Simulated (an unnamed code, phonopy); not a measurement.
# AlN: B_T against temperature, fitted and tested on a withheld row

The database entry behind the starting cell differs from later determinations by our own check (inner coordinate u about 0.002 short), so it need not match the best structure at ambient conditions.

System: AlN, 2 Al and 2 N in the cell, space group P6_3mc. Cell as run: a = 3.089, b = 3.089, c = 4.943 Å, angles 90.0, 90.0, 120.0°, 4 atoms. From the study “Grüneisen parameters and expansion of AlN (P6_3mc)”.

Method: DFT LDA, scalar-relativistic, plane waves, PAW (unnamed code). Settings shared by all rows: cutoff 420 eV.

Phonopy-qha, vinet fit of F(V) at each temperature; no electronic free energy.

Results; the value marked ? is withheld:

```tsv
temperature (K)	B_T (GPa)
100	205.73
150	205.56
200	205.23
250	204.76
300	204.18
350	203.55
400	202.87
450	202.16
500	201.43
550	200.69
600	199.94
650	199.18
700	198.41
750	197.63
800	?
850	196.07
900	195.28
950	194.49
1000	193.69
1050	192.89
1100	192.09
1150	191.28
1200	190.47
1250	189.66
```

**Question.** Choose a law, fit it, and give the withheld B_T (temperature = 800 K).

**Law.** Once most modes are excited, both the growth of the volume and the vibrations' own part of the curvature go almost in proportion to T, so B_T is close to a straight line. Only rows from 300 K up are used. In symbols, B_T = c0 + c1 τ, τ = T/100 K, with B_T in GPa.

**Fit.** Least squares on 19 rows: the means are 7.73684 for τ and 197.156 for the value; the sums about the means are Sxx = 166.184 and Sxy = -256.271. So c1 = Sxy/Sxx = -1.5421 and c0 = 197.156 − c1 × 7.73684 = 209.087.

```tsv
temperature (K)	τ	computed	fit	computed − fit
300	3	204.18	204.461	-0.281
350	3.5	203.55	203.690	-0.140
400	4	202.87	202.919	-0.049
450	4.5	202.16	202.148	0.012
500	5	201.43	201.376	0.054
550	5.5	200.69	200.605	0.085
600	6	199.94	199.834	0.106
650	6.5	199.18	199.063	0.117
700	7	198.41	198.292	0.118
750	7.5	197.63	197.521	0.109
850	8.5	196.07	195.979	0.091
900	9	195.28	195.208	0.072
950	9.5	194.49	194.437	0.053
1000	10	193.69	193.666	0.024
1050	10.5	192.89	192.895	-0.005
1100	11	192.09	192.124	-0.034
1150	11.5	191.28	191.353	-0.073
1200	12	190.47	190.582	-0.112
1250	12.5	189.66	189.811	-0.151
```

The modulus falls by 1.54 GPa for each 100 K, 0.75 % of its value at 300 K.

**Prediction.** At temperature = 800 K, τ = 8, so the law predicts 196.750 GPa. The computed value is 196.85 GPa, 0.100 above the prediction (0.1 % of it). The row lies between fitted rows, so this is an interpolation. The miss is about equal to the rms residual of the fit, 0.108.

Wall times in the study that this comes from, which may hold more runs than are used here (unnamed code, LDA, AlN, 4 atoms, cutoff 420 eV), all on 4 threads of Arm Neoverse V2, shared host:

| run | k-mesh | q-mesh | runs | wall time |
| --- | --- | --- | --- | --- |
| SCF | 6×6×4 | – | 1 | 0.34 s |
| cell relaxation | 9×9×6 | – | 7 | 1.3 to 5.1 s each |
| DFPT phonons | 9×9×6 | 3×3×2 | 6 | 80 to 83 s each |

[Logs are printed without paths, hosts, clocks, repeated set-up lines and the standing remarks that a program may print on its own settings, such as how far it seeks lower states.]

[Hosts, paths, dates, database ids (printed as entryN), source tags and the programs' standing remarks are cut or masked in the printed files.]

[A step with changed settings may run another functional than the one named; its input shows which.]

[Pressures of single members of a volume series are the stress at the run's cutoff; with an incomplete basis they can lie off −dE/dV of the same runs, and they are not shown converged.]
